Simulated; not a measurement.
## FeI2: which magnetic order is lowest

A self-consistent run ends on one state, which hangs on the start. Several orders of FeI2 are therefore started and their energies compared.

Main program and level: unnamed code; PBEsol with U = 4.5 eV on Fe d; plane-wave spin-polarised DFT, collinear, PAW, self-consistent single point; PAW set soft_1.

The database entry behind the starting cell has ideal inner coordinates that were not refined, so it need not match the best structure at ambient conditions.

## Step 1: The structure

Symmetry: P-3m1, No. 164, trigonal system. Conventional cell: a = 4.040 Å, b = 4.040 Å, c = 6.750 Å, α = 90.00°, β = 90.00°, γ = 120.00°. Nearest to Fe lie 6 I at 2.88 Å. Nearest to I lie 3 Fe at 2.88 Å. Farther neighbours and most contacts between anions are not listed.

## Step 2: Run 1 (ferro +)

The first start has every moment pointing the same way.

File input.yaml:

```yaml
crystal:
  lattice:
    - [4.04, 0.0, 0.0]
    - [-2.02, 3.4987426313, 0.0]
    - [0.0, 0.0, 6.75]
  atoms:
    - { symbol: Fe, position: [0.0, 0.0, 0.0], spin: 4.0 }
    - { symbol: I, position: [0.3333333333, 0.6666666667, 0.25] }
    - { symbol: I, position: [0.6666666667, 0.3333333333, 0.75] }
magnetization:
  spin_polarized: true
kpoints:
  mp_grid: { grid: [8, 8, 4] }
hamiltonian:
  xc: pbesol
  hubbard:
    sites: [{ species: Fe, l: d, u_eff: 4.5 }]
    projectors: ortho-atomic
  pseudopotentials: { kind: paw, paw: { folder: soft_1 }, xc_functional: pbe }
scf:
  occupations: { method: fermi_dirac, width: 0.05 }
checkpoint:
  write: ground.run
  compress: false
  write_wavefunctions: false
  write_every: 100000
output:
  write_density: true
  write_potential: true
  elf: true
  volumetric_format: npy
```

The run is started by

```sh
$ dft run input.yaml --threads 4 --pin off --max-ram 8192MiB --backend cpu --events-out ev --progress --plain --runs-dir out
```

Numbers of over 12 decimals in the logs are rounded to 6 here.

Output:

```text
Engine: dft, x86_64-unknown-linux-gnu
Pseudopotentials: kind: paw
Pseudopotential: Fe, paw, valence charge 16, recommended cutoff 420 eV (normal), soft_1/Fe.paw
Pseudopotential: I, paw, valence charge 17, recommended cutoff 420 eV (normal), soft_1/I.paw
Functional definition: PBEsol
  exchange = pbesol_x
  correlation = pbesol_c
Crystal: 3 atoms, lattice volume = 95.411 Å³
Basis set: ecut = 420 eV, 1883 PW (Γ)
Bands: 33, of which v1, the nominal top of the filled ones, is band 25 counted from 1 (24 counted from 0)
Symmetry: 12 space group operations
Space group: P-3m1 (ITA 164), of the structure as read, at distance tolerance 4.6e-5 Å
Magnetic group: BNS 164.85 (UNI 1315), of the structure as read, at distance tolerance 4.6e-5 Å
k-points: 35 of 256
Non-local potential: Fe, projectors of the file, l = 0: 3, l = 1: 2, l = 2: 3, l = 3: 1
Non-local potential: I, projectors of the file, l = 0: 2, l = 1: 2, l = 2: 2, l = 3: 1
PAW form: soft (Blöchl's): semilocal exchange-correlation on the pseudo side does not see the compensation charge
PAW frozen core: Fe, regenerated for the run's functional, and the local potential with it (the file was generated under x = pbe(κ = 0.804, μ = 0.219515), c = pbe(β = 0.066725))
PAW frozen core: I, regenerated for the run's functional, and the local potential with it (the file was generated under x = pbe(κ = 0.804, μ = 0.219515), c = pbe(β = 0.066725))
PAW one-centre angular grid: Fe, 590 points (default); XC on 64 Gauss nodes
PAW one-centre angular grid: I, 590 points (default); XC on 64 Gauss nodes
Initial density: superposition of atomic densities (chi_scale 0.1, normalization cell, long waves kept (reshape's long-wave potential 0.11 eV rms))
Starting moments: Σ|m| = 4 μB on 1 of 3 sites
Initial wavefunctions: pseudopotential atomic-orbital guess
Functional: x = pbesol(κ = 0.804, μ = 0.123457), c = pbesol(β = 0.046)
SCF iter   1: F=—  HF=-19314.513100 eV  |F-HF|=—  |Δ(HF+E_count)|=         —  Δρ=2.25e-1 (↑3.19e-2 ↓2.25e-1)  dr2=8.56e1  dr2_m=1.01e1  M=1.007 μB ∫|m|=1.253 μB  β_m=0.30  ethr=3.10e-3  ⟨swp⟩=8.5  Hψ=11174  notcnv=0  defer=9
preconditioner: auto → Kerker (q_TF=auto, 2.450 Å⁻¹)  [metal: Δε(μ)=0.002 eV  Ē_g=10.018 eV  σ=0.050 eV  W_gap=0.01  n_scr=22 (ndim 8)  ℏωp=17.8 eV  f_vac=0.063  D(μ)=3.95/eV (n_scr^D=34)]
spin=Collinear: Kerker preconditioning applied to the charge; magnetization (m = ρ↑ − ρ↓) channel mixes plain (no charge-response kernel on spin).
SCF iter   2: F=—  HF=-19313.127531 eV  |F-HF|=—  |Δ(HF+E_count)|=    1.39e0  Δρ=7.53e-2 (↑4.45e-2 ↓7.53e-2)  dr2=8.23e0  dr2_m=5.00e-1  M=4.000 μB ∫|m|=4.032 μB  β_m=1.00  ethr=3.10e-3  ⟨swp⟩=4.2  Hψ=6230  notcnv=0  defer=101
SCF iter   3: F=—  HF=-19311.367451 eV  |F-HF|=—  |Δ(HF+E_count)|=    1.76e0  Δρ=2.81e-2 (↑2.25e-2 ↓2.81e-2)  dr2=1.74e0  dr2_m=8.34e-3  M=4.000 μB ∫|m|=4.042 μB  β_m=1.00  ethr=3.10e-3  ⟨swp⟩=3.1  Hψ=5335  notcnv=0  defer=100
SCF iter   4: F=—  HF=-19311.305654 eV  |F-HF|=—  |Δ(HF+E_count)|=   6.18e-2  Δρ=1.40e-2 (↑7.68e-3 ↓1.40e-2)  dr2=6.36e-1  dr2_m=2.50e-2  M=4.000 μB ∫|m|=4.014 μB  β_m=0.30  ethr=3.10e-3  ⟨swp⟩=3.0  Hψ=5173  notcnv=0  defer=118
Mixer restart at iter 4: flushing history
spin-set hold released at iteration 4 (site moments contracting): the magnetisation degrees of freedom join the quasi-Newton model from the next iteration; the mixer history was flushed
SCF iter   5: F=—  HF=-19311.369666 eV  |F-HF|=—  |Δ(HF+E_count)|=   6.40e-2  Δρ=1.04e-2 (↑3.43e-3 ↓1.04e-2)  dr2=1.89e-1  dr2_m=2.06e-2  M=4.000 μB ∫|m|=4.021 μB  β_m=0.47  ethr=1.27e-3  ⟨swp⟩=2.2  Hψ=3667  notcnv=0  defer=130
SCF iter   6: F=—  HF=-19311.584543 eV  |F-HF|=—  |Δ(HF+E_count)|=   2.15e-1  Δρ=7.95e-3 (↑2.42e-3 ↓7.95e-3)  dr2=1.11e-1  dr2_m=1.19e-2  M=4.000 μB ∫|m|=4.020 μB  β_m=0.48  ethr=3.78e-4  ⟨swp⟩=2.1  Hψ=2559  notcnv=0  defer=130
SCF iter   7: F=—  HF=-19311.763036 eV  |F-HF|=—  |Δ(HF+E_count)|=   1.78e-1  Δρ=5.37e-3 (↑1.20e-3 ↓5.37e-3)  dr2=6.00e-2  dr2_m=5.62e-3  M=3.997 μB ∫|m|=4.014 μB  β_m=0.87  ethr=2.22e-4  ⟨swp⟩=2.6  Hψ=3221  notcnv=0  defer=134
SCF iter   8: F=—  HF=-19311.806142 eV  |F-HF|=—  |Δ(HF+E_count)|=   4.31e-2  Δρ=6.38e-3 (↑1.75e-3 ↓6.38e-3)  dr2=8.46e-2  dr2_m=5.31e-3  M=3.969 μB ∫|m|=3.986 μB  β_m=0.93  ethr=1.20e-4  ⟨swp⟩=2.1  Hψ=3041  notcnv=0  defer=134
SCF iter   9: F=—  HF=-19311.772689 eV  |F-HF|=—  |Δ(HF+E_count)|=   3.35e-2  Δρ=4.06e-3 (↑5.53e-4 ↓4.06e-3)  dr2=5.38e-3  dr2_m=3.51e-3  M=3.978 μB ∫|m|=3.992 μB  β_m=0.81  ethr=1.20e-4  ⟨swp⟩=3.1  Hψ=5138  notcnv=0  defer=151
[...]
SCF 1 converged in 17 iterations: F = -19311.811566 eV  dr2 = 4.97e-8
  greatest PAW one-centre occupation: 1.003 electrons in one spin orbital (limit 2), on the Fe atom at site 0 (counted from 0), in its partial waves of l = 1
Symmetry: 4 space group operations
k-points: 78 of 256
Initial density: read from a saved state, or passed on in memory by an earlier SCF of this step, an earlier step, the calling program or the single point that the run made first
Starting moments: Σ|m| = 4 μB on 1 of 3 sites; this step starts from the density that it was given
[...]
preconditioner: auto → Resta (q_TF=auto, 2.450 Å⁻¹)  ε∞=4.1  [insulator: Δε(μ)=2.190 eV  Ē_g=10.102 eV  σ=0.050 eV  W_gap=1.00  n_scr=22 (ndim 8)  ℏωp=17.8 eV  f_vac=0.078  D(μ)=0.00/eV (n_scr^D=0)  ε∞_Penn≈4.1]
spin=Collinear: Resta preconditioning applied to the charge; magnetization (m = ρ↑ − ρ↓) channel mixes plain (no charge-response kernel on spin).
[...]
SCF 2 converged in 9 iterations: F = -19312.564365 eV  dr2 = 7.76e-9
  greatest PAW one-centre occupation: 1.002 electrons in one spin orbital (limit 2), on the Fe atom at site 0 (counted from 0), in its partial waves of l = 1
[...]
preconditioner: auto → Resta (q_TF=auto, 2.450 Å⁻¹)  ε∞=4.1  [insulator: Δε(μ)=2.109 eV  Ē_g=10.108 eV  σ=0.050 eV  W_gap=1.00  n_scr=22 (ndim 8)  ℏωp=17.8 eV  f_vac=0.078  D(μ)=0.00/eV (n_scr^D=0)  ε∞_Penn≈4.1]
spin=Collinear: Resta preconditioning applied to the charge; magnetization (m = ρ↑ − ρ↓) channel mixes plain (no charge-response kernel on spin).
[...]
SCF iter   7: F=-19312.566774 eV  HF=-19312.566774 eV  |F-HF|=1.02e-8  |Δ(HF+E_count)|=  5.82e-11  Δρ=2.20e-6 (↑2.20e-6 ↓1.37e-6)  dr2=7.19e-9  dr2_m=2.64e-10  M=4.000 μB ∫|m|=4.006 μB  ethr=1.43e-11  ⟨swp⟩=1.0  Hψ=15978  notcnv=0
SCF 3 converged in 7 iterations: F = -19312.566774 eV  dr2 = 7.19e-9
iter 1 solved again at ethr=1.11e-6 eV; its pass at ethr=3.10e-3 eV (dr2=5.56e-4 eV) is discarded
SCF iter   1: F=—  HF=-19312.566777 eV  |F-HF|=—  |Δ(HF+E_count)|=         —  Δρ=1.98e-6 (↑1.98e-6 ↓1.27e-6)  dr2=4.77e-9  dr2_m=3.52e-10  M=4.000 μB ∫|m|=4.006 μB  β_m=0.30  ethr=1.11e-6  ⟨swp⟩=3.5  Hψ=38538  notcnv=0
eigensolver tolerance schedule: the retry pair's looser diagonalisation over-reported the residual by 116734.65 of it (diagonalisation noise at an unbounded share of the residual, at the tolerance the schedule requests for it); recorded, not acted on — ethr = c·dr2/N_el stays at c = 1.0e-1
preconditioner: auto → Resta (q_TF=auto, 2.450 Å⁻¹)  ε∞=4.1  [insulator: Δε(μ)=1.672 eV  Ē_g=10.139 eV  σ=0.050 eV  W_gap=1.00  n_scr=22 (ndim 8)  ℏωp=17.8 eV  f_vac=0.078  D(μ)=0.00/eV (n_scr^D=0)  ε∞_Penn≈4.1]
spin=Collinear: Resta preconditioning applied to the charge; magnetization (m = ρ↑ − ρ↓) channel mixes plain (no charge-response kernel on spin).
SCF iter   2: F=—  HF=-19312.566774 eV  |F-HF|=—  |Δ(HF+E_count)|=   2.38e-6  Δρ=9.53e-7 (↑9.53e-7 ↓6.63e-7)  dr2=1.78e-9  dr2_m=1.28e-10  M=4.000 μB ∫|m|=4.006 μB  β_m=0.41  ethr=9.53e-12  ⟨swp⟩=8.2  Hψ=22472  notcnv=0
SCF iter   3: F=-19312.566774 eV  HF=-19312.566774 eV  |F-HF|=4.26e-10  |Δ(HF+E_count)|=  5.89e-10  Δρ=4.60e-7 (↑2.31e-7 ↓4.60e-7)  dr2=6.18e-10  dr2_m=3.61e-11  M=4.000 μB ∫|m|=4.006 μB  ethr=3.56e-12  ⟨swp⟩=1.0  Hψ=14815  notcnv=0
SCF 4 converged in 3 iterations: F = -19312.566774 eV  dr2 = 6.18e-10
Symmetry: 2 space group operations
k-points: 132 of 256
Initial wavefunctions: those read from a saved state, or passed on in memory by an earlier step or the calling program
iter 1 solved again at ethr=1.23e-12 eV; its pass at ethr=2.00e-6 eV (dr2=6.17e-10 eV) is discarded
SCF iter   1: F=—  HF=-19312.566774 eV  |F-HF|=—  |Δ(HF+E_count)|=         —  Δρ=4.59e-7 (↑2.31e-7 ↓4.59e-7)  dr2=6.17e-10  dr2_m=3.61e-11  M=4.000 μB ∫|m|=4.006 μB  ethr=1.23e-12  ⟨swp⟩=1.0  Hψ=46185  notcnv=0
spin=Collinear: Resta preconditioning applied to the charge; magnetization (m = ρ↑ − ρ↓) channel mixes plain (no charge-response kernel on spin).
SCF iter   2: F=—  HF=-19312.566773 eV  |F-HF|=—  |Δ(HF+E_count)|=   1.23e-6  Δρ=2.71e-5 (↑1.95e-5 ↓2.71e-5)  dr2=1.46e-6  dr2_m=4.10e-8  M=4.000 μB ∫|m|=4.006 μB  ethr=2.00e-6  ⟨swp⟩=1.0  Hψ=30052  notcnv=0
SCF iter   3: F=—  HF=-19312.566774 eV  |F-HF|=—  |Δ(HF+E_count)|=   1.21e-6  Δρ=4.91e-6 (↑4.91e-6 ↓4.59e-6)  dr2=1.95e-7  dr2_m=1.48e-9  M=4.000 μB ∫|m|=4.006 μB  ethr=4.56e-9  ⟨swp⟩=1.0  Hψ=21140  notcnv=0
SCF iter   4: F=-19312.566774 eV  HF=-19312.566774 eV  |F-HF|=5.47e-9  |Δ(HF+E_count)|=   1.06e-8  Δρ=1.37e-6 (↑1.32e-6 ↓1.37e-6)  dr2=6.07e-9  dr2_m=1.16e-10  M=4.000 μB ∫|m|=4.006 μB  ethr=2.00e-10  ⟨swp⟩=1.0  Hψ=18835  notcnv=0
an SCF along what the orbitals of the run's state read of its open shells (or to have them read: on a GPU, or by another smearing), with 10 of the crystal's symmetry operations given up (132 k-points in place of 35), reached no lower state that the run goes on to. This is no proof of a minimum
SCF converged after 3 iterations
Stability not told: the lowest value that the SCF's own minimisation read on its close, 1.4e-1 (residual 3.5e-3), is positive but too near zero to vouch for directions that it does not look along: no lower mode is shown, and none is ruled out
Magnetization: 4.0000 μB (27.0000 up, 23.0000 down)
Absolute magnetization: 4.0062 μB (∫|ρ↑−ρ↓|, with the PAW one-centre terms)
Spin contamination: 0.0100 ħ² per cell (⟨S²⟩ above its minimum at these occupations)
Per-site moments (μB) at R_I (Å): [(3.657834, 1.187555), (0.076735, 1.187555), (0.076735, 1.187555)]
Free energy (F): -19312.566774 eV
Harris-Foulkes:  -19312.566774 eV  (|F-HF|=4.26e-10)
Internal energy: -19312.566774 eV  (E = F + TS)
E sigma→0 (E₀):  -19312.566774 eV
Fermi energy:    7.817454 eV
--- Per-component energies (eV) ---
  E_band       = -1135.584135
  E_kinetic    = 638.642809
  E_local      = -7743.649168  (includes V_loc(G=0)·N_el)
  E_nonlocal   = 534.548421
  E_hartree    = 3395.314181
  E_xc         = -319.677021
  E_vxc        = -357.386793  (∫ρ·V_xc dr)
  E_hubbard    = 0.721553  (on-site DFT+U / exact-exchange correction)
  E_vhub       = -12.789812  (the Hubbard potential's part of the band-sum identity)
  E_paw        = -10761.463044  (= ΣΔE_a)
  E_vpaw       = -985.572128  (= ΣTr[D̂ρ^β])
  E_aug_tail   = -0.006042  (compensation charges beyond the density's cutoff)
  E_ewald      = -5058.001936
  E_core_change = 1.003474  (= ΣΔE_core)
  E_smearing   = -0.000000  (= −TS)
  E_closure    = -0.000000  (closes the sum)
  Σ components = -19312.566774   (vs F -19312.566774, Δ=0.00e0)
--- Band table (eV; the first three rows and the last of 156) ---
  k-point 0 ↑: bands = [... 21 lower, 2.7475, 6.4681, 6.5210, 6.5634, 6.7691, 6.8197, 9.9946, 11.2767, ... 4 higher]
  k-point 1 ↑: bands = [... 21 lower, 3.0876, 5.6670, 6.4353, 6.4725, 6.8671, 6.9187, 10.6775, 11.3490, ... 4 higher]
  k-point 2 ↑: bands = [... 21 lower, 3.7367, 4.6751, 6.3777, 6.4142, 6.9372, 6.9902, 11.3240, 11.3707, ... 4 higher]
  k-point 77 ↓: bands = [... 21 lower, 5.4583, 5.6484, 8.6974, 9.2321, 9.4800, 10.3558, 10.4524, 11.6565, ... 4 higher]
Occupation matrices written to <dir>
```

It took 2.3 min on 4 threads of Intel Xeon Platinum 8259CL at 2.50GHz (Skylake/Cascade Lake), shared host; peak memory 2 GiB.

Site moment by atom:

```tsv
atom	site moment (μB)
Fe1	3.66
I2	0.08
I3	0.08
```

The run ends ferromagnetic, with moments up to 3.66 μB.

Spin density in the ac plane at fractional y = 0.000, with atoms of Fe within 0.2 Å of it.

Values in e/Å³, 23 rows by 14 columns, each cell a mean:
```
5.2 3.3 0.7 0.2 0.0 0.0 0.0 0.0 0.0 0.0 0.0 0.1 1.0 3.3
2.1 1.3 0.3 0.1 0.0 0.0 0.0 0.0 0.0 0.0 0.0 0.1 0.4 1.4
0.3 0.2 0.1 0.0 0.0 0.0 0.0 0.0 0.0 0.0 0.0 0.0 0.1 0.3
0.1 0.1 0.0 0.0 0.0 0.0 0.0 0.0 0.0 0.0 0.0 0.0 0.0 0.1
0.0 0.0 0.0 0.0 0.0 0.0 0.0 0.0 0.0 0.0 0.0 0.0 0.0 0.0
0.0 0.0 0.0 0.0 0.0 0.0 0.0 0.0 0.0 0.0 0.0 0.0 0.0 0.0
0.0 0.0 0.0 0.0 0.0 0.0 0.0 0.0 0.0 0.0 0.0 0.0 0.0 0.0
0.0 0.0 0.0 0.0 0.0 0.0 0.0 0.0 0.0 0.0 0.0 0.0 0.0 0.0
0.0 0.0 0.0 0.0 0.0 0.0 0.0 0.0 0.0 0.0 0.0 0.0 0.0 0.0
0.0 0.0 0.0 0.0 0.0 0.0 0.0 0.0 0.0 0.0 0.0 0.0 0.0 0.0
0.0 0.0 0.0 0.0 0.0 0.0 0.0 0.0 0.0 0.0 0.0 0.0 0.0 0.0
0.0 0.0 0.0 0.0 0.0 0.0 0.0 0.0 0.0 0.0 0.0 0.0 0.0 0.0
0.0 0.0 0.0 0.0 0.0 0.0 0.0 0.0 0.0 0.0 0.0 0.0 0.0 0.0
0.0 0.0 0.0 0.0 0.0 0.0 0.0 0.0 0.0 0.0 0.0 0.0 0.0 0.0
0.0 0.0 0.0 0.0 0.0 0.0 0.0 0.0 0.0 0.0 0.0 0.0 0.0 0.0
0.0 0.0 0.0 0.0 0.0 0.0 0.0 0.0 0.0 0.0 0.0 0.0 0.0 0.0
0.0 0.0 0.0 0.0 0.0 0.0 0.0 0.0 0.0 0.0 0.0 0.0 0.0 0.0
0.0 0.0 0.0 0.0 0.0 0.0 0.0 0.0 0.0 0.0 0.0 0.0 0.0 0.0
0.1 0.0 0.0 0.0 0.0 0.0 0.0 0.0 0.0 0.0 0.0 0.0 0.0 0.0
0.2 0.2 0.1 0.0 0.0 0.0 0.0 0.0 0.0 0.0 0.0 0.0 0.1 0.2
1.1 0.6 0.1 0.0 0.0 0.0 0.0 0.0 0.0 0.0 0.0 0.1 0.4 0.8
4.2 2.2 0.3 0.1 0.0 0.0 0.0 0.0 0.0 0.0 0.1 0.2 1.3 3.3
6.7 3.7 0.6 0.1 0.0 0.0 0.0 0.0 0.0 0.0 0.1 0.2 1.7 4.9
```
Columns run along a (4.0 Å), rows up along c (6.8 Å). Atoms in or near the plane, at fractional coordinates: Fe at (0.00, 0.00).

Valence density in the ac plane at fractional y = 0.000, with atoms of Fe within 0.2 Å of it. It is the smooth field of the valence electrons, not physical close to the nuclei.

Values in e/Å³, 23 rows by 14 columns, each cell a mean:
```
20 12  2  0  0  0  0  0  0  0  0  1  6 15
 7  4  1  0  0  0  0  0  0  0  0  0  2  5
 1  1  0  0  0  0  0  0  0  0  0  0  0  1
 0  0  0  0  0  0  0  0  0  0  0  0  0  0
 0  0  0  0  0  0  0  0  0  0  0  0  0  0
 0  0  0  0  0  0  0  0  0  0  0  0  0  0
 0  0  0  0  0  0  0  0  0  0  0  0  0  0
 0  0  0  0  0  0  0  0  0  0  0  0  0  0
 0  0  0  0  0  0  0  0  0  0  0  0  0  0
 0  0  0  0  0  0  0  0  0  0  0  0  0  0
 0  0  0  0  0  0  0  0  0  0  0  0  0  0
 0  0  0  0  0  0  0  0  0  0  0  0  0  0
 0  0  0  0  0  0  0  0  0  0  0  0  0  0
 0  0  0  0  0  0  0  0  0  0  0  0  0  0
 0  0  0  0  0  0  0  0  0  0  0  0  0  0
 0  0  0  0  0  0  0  0  0  0  0  0  0  0
 0  0  0  0  0  0  0  0  0  0  0  0  0  0
 0  0  0  0  0  0  0  0  0  0  0  0  0  0
 0  0  0  0  0  0  0  0  0  0  0  0  0  0
 0  0  0  0  0  0  0  0  0  0  0  0  0  0
 3  2  1  0  0  0  0  0  0  0  0  0  1  2
17 10  2  0  0  0  0  0  0  0  0  1  4 12
28 17  4  1  0  0  0  0  0  0  0  1  8 21
```
Columns run along a (4.0 Å), rows up along c (6.8 Å). Atoms in or near the plane, at fractional coordinates: Fe at (0.00, 0.00).

ELF in the ac plane at fractional y = 0.000, with atoms of Fe within 0.2 Å of it. It is the smooth field of the valence electrons, not physical close to the nuclei.

Values, 23 rows by 14 columns, each cell a mean:
```
0.79 0.64 0.34 0.18 0.14 0.17 0.17 0.16 0.17 0.16 0.16 0.27 0.48 0.68
0.49 0.41 0.22 0.13 0.20 0.29 0.35 0.35 0.32 0.26 0.17 0.19 0.32 0.41
0.19 0.17 0.13 0.19 0.40 0.53 0.60 0.60 0.56 0.46 0.27 0.16 0.13 0.16
0.09 0.11 0.18 0.32 0.56 0.66 0.69 0.69 0.67 0.62 0.42 0.24 0.12 0.09
0.09 0.12 0.23 0.42 0.65 0.71 0.71 0.70 0.71 0.69 0.55 0.34 0.15 0.10
0.07 0.10 0.23 0.44 0.66 0.71 0.71 0.71 0.71 0.71 0.58 0.36 0.15 0.08
0.04 0.07 0.18 0.39 0.64 0.71 0.73 0.73 0.73 0.70 0.55 0.33 0.11 0.06
0.03 0.04 0.13 0.32 0.58 0.69 0.73 0.74 0.72 0.67 0.49 0.26 0.08 0.03
0.01 0.02 0.08 0.20 0.42 0.55 0.63 0.65 0.61 0.53 0.33 0.16 0.05 0.02
0.01 0.01 0.04 0.09 0.19 0.28 0.35 0.36 0.32 0.26 0.15 0.07 0.02 0.01
0.00 0.01 0.01 0.03 0.05 0.07 0.09 0.09 0.08 0.07 0.04 0.02 0.01 0.01
0.00 0.01 0.01 0.02 0.04 0.05 0.06 0.06 0.06 0.05 0.03 0.02 0.01 0.01
0.01 0.01 0.03 0.06 0.13 0.19 0.23 0.25 0.22 0.17 0.10 0.05 0.02 0.01
0.01 0.02 0.06 0.16 0.35 0.48 0.57 0.58 0.54 0.46 0.28 0.13 0.04 0.02
0.02 0.03 0.11 0.28 0.54 0.66 0.71 0.72 0.70 0.63 0.44 0.23 0.07 0.03
0.04 0.06 0.17 0.37 0.63 0.71 0.73 0.73 0.73 0.70 0.54 0.32 0.11 0.05
0.06 0.08 0.21 0.42 0.65 0.72 0.72 0.71 0.72 0.71 0.58 0.37 0.14 0.08
0.09 0.11 0.22 0.41 0.64 0.71 0.71 0.70 0.71 0.71 0.58 0.38 0.17 0.11
0.09 0.10 0.18 0.33 0.57 0.67 0.70 0.70 0.70 0.68 0.52 0.32 0.16 0.11
0.14 0.12 0.13 0.20 0.40 0.54 0.62 0.63 0.62 0.55 0.36 0.19 0.12 0.14
0.35 0.29 0.20 0.16 0.24 0.35 0.44 0.46 0.44 0.36 0.20 0.13 0.22 0.33
0.71 0.57 0.37 0.22 0.16 0.18 0.20 0.20 0.20 0.18 0.13 0.19 0.42 0.64
0.89 0.72 0.42 0.24 0.14 0.14 0.12 0.11 0.12 0.14 0.15 0.27 0.52 0.79
```
Columns run along a (4.0 Å), rows up along c (6.8 Å). Atoms in or near the plane, at fractional coordinates: Fe at (0.00, 0.00).

[end of part 1 of 2]

[Logs and program files are shortened in this print: banners, set-up blocks, solver, clock and traceback lines can be left out without a mark of their own.]

[Logs are printed without paths, hosts, clocks, repeated set-up lines and the standing remarks that a program may print on its own settings, such as how far it seeks lower states.]

[Hosts, paths, dates, database ids (printed as entryN), source tags and the programs' standing remarks are cut or masked in the printed files.]

[Where a cell is said to come from a database of computed structures, the database is the Materials Project.]
